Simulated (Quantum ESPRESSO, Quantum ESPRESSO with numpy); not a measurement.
# BeS: |S| of holes against n = N_ionised, fitted and tested on a withheld row

The database entry behind the starting cell differs from later determinations by our own check (0.1 to 0.3 % short, probably kX units), so it need not match the best structure at ambient conditions.

System: BeS, 1 Be and 1 S in the cell, space group F-43m. Cell as run: a = 3.429, b = 3.429, c = 3.429 Å, angles 60.0, 60.0, 60.0°, 2 atoms. From the study “What limits the mobility in BeS”.

Method: DFT PBEsol, scalar-relativistic, plane waves, PseudoDojo norm-conserving pseudopotentials (Quantum ESPRESSO 7.5). Settings shared by all rows: cutoff 88 Ry, fixed occupations. The continuum model cannot tell whether a carrier traps itself on a few atoms, as holes do in many halides and oxides. Two models stand side by side: the polaron model dresses the carrier and counts polar modes alone, while the relaxation-time model keeps the bare mass and adds acoustic and impurity scattering, so their mobilities need not agree. Hellwarth's formula also reads low where kT is well under the phonon energy, by about 3kT/2ħω. These are closed-form models on parabolic, isotropic bands, good for trends.

Parabolic valleys; elastic rates added, polar scattering with in-scattering (Rode's ladder).

Results; the value marked ? is withheld:

```csv
n = N_ionised (cm⁻³),|S| of holes (μV/K)
1.000e15,1136
1.000e16,940
1.000e17,751
1.000e18,?
1.000e19,384
1.000e20,181
```

Choose a law, fit it, and give the withheld |S| of holes (n = N_ionised = 1.000e18 cm⁻³).

**Law.** For a non-degenerate semiconductor the Seebeck coefficient moves by (k/e) ln 10 = 198 μV/K for each decade of carriers, a straight line in log10 n. Only rows with |S| over 200 μV/K (a picked bound, near the onset of degeneracy) and past any maximum of |S| are used. In symbols, S = c0 + c1 log10 n, with |S| of holes in μV/K.

**Fit.** Least squares on 4 rows: the means are 16.75 for log10 n and 802.75 for the value; the sums about the means are Sxx = 8.75 and Sxy = -1641.25. So c1 = Sxy/Sxx = -187.57 and c0 = 802.75 − c1 × 16.75 = 3944.57.

```csv
n = N_ionised (cm⁻³),log10 n,computed,fit,computed − fit
1.000e15,15,1136,1131.0,5.0
1.000e16,16,940,943.5,-3.5
1.000e17,17,751,755.9,-4.9
1.000e19,19,384,380.7,3.3
```

The slope is -188 μV/K a decade, 95 % of the non-degenerate 198.

**Prediction.** At n = N_ionised = 1.000e18 cm⁻³, log10 n = 18, so the law predicts 568.3 μV/K. The computed value is 571 μV/K, 2.7 above the prediction (0.5 % of it). The row lies between fitted rows, so this is an interpolation. The miss is smaller than the rms residual of the fit, 4.2.

Measured cost of this study's runs, whether or not they are used above (PBEsol, BeS, 2 atoms, cutoff 88 Ry), on shared hosts:

| program | run | k-mesh | dense mesh | hardware | runs | wall time |
| --- | --- | --- | --- | --- | --- | --- |
| Quantum ESPRESSO's pw.x | SCF | 6×6×6 | – | 4 MPI ranks of Intel Xeon Platinum 8488C (Sapphire Rapids) | 5 | 2.6 to 3.7 s each |
| Quantum ESPRESSO's pw.x | SCF | 8×8×8 | – | 4 MPI ranks of Intel Xeon Platinum 8488C (Sapphire Rapids) | 1 | 3.9 s |
| Quantum ESPRESSO's pw.x | states at fixed density | 24×24×24 | 24×24×24 | 4 MPI ranks of Intel Xeon Platinum 8488C (Sapphire Rapids) | 1 | 32 s |
| Quantum ESPRESSO's pw.x | bands at fixed density | – | – | 4 MPI ranks of Intel Xeon Platinum 8488C (Sapphire Rapids) | 7 | 1.6 to 9.9 s each |
| Quantum ESPRESSO's pw.x | relaxation of atoms | 6×6×6 | – | 4 MPI ranks of Intel Xeon Platinum 8488C (Sapphire Rapids) | 2 | 8.6 to 8.8 s each |
| Quantum ESPRESSO's ph.x | phonons by linear response | 8×8×8 | – | 4 MPI ranks of Intel Xeon Platinum 8488C (Sapphire Rapids) | 1 | 34 s |
| Quantum ESPRESSO's dynmat.x | zone-centre modes, IR and Raman | 8×8×8 | – | 1 thread of Intel Xeon Platinum 8488C (Sapphire Rapids) | 2 | 0.6 to 0.61 s each |

Each time is that of one step. Some steps read the files of earlier runs, which need not all be listed here.

[Launcher and loader lines and one remark on files are left out of these logs.]

[Logs are printed without paths, hosts, clocks, repeated set-up lines and the standing remarks that a program may print on its own settings, such as how far it seeks lower states.]

[Hosts, paths, dates, database ids (printed as entryN), source tags and the programs' standing remarks are cut or masked in the printed files.]
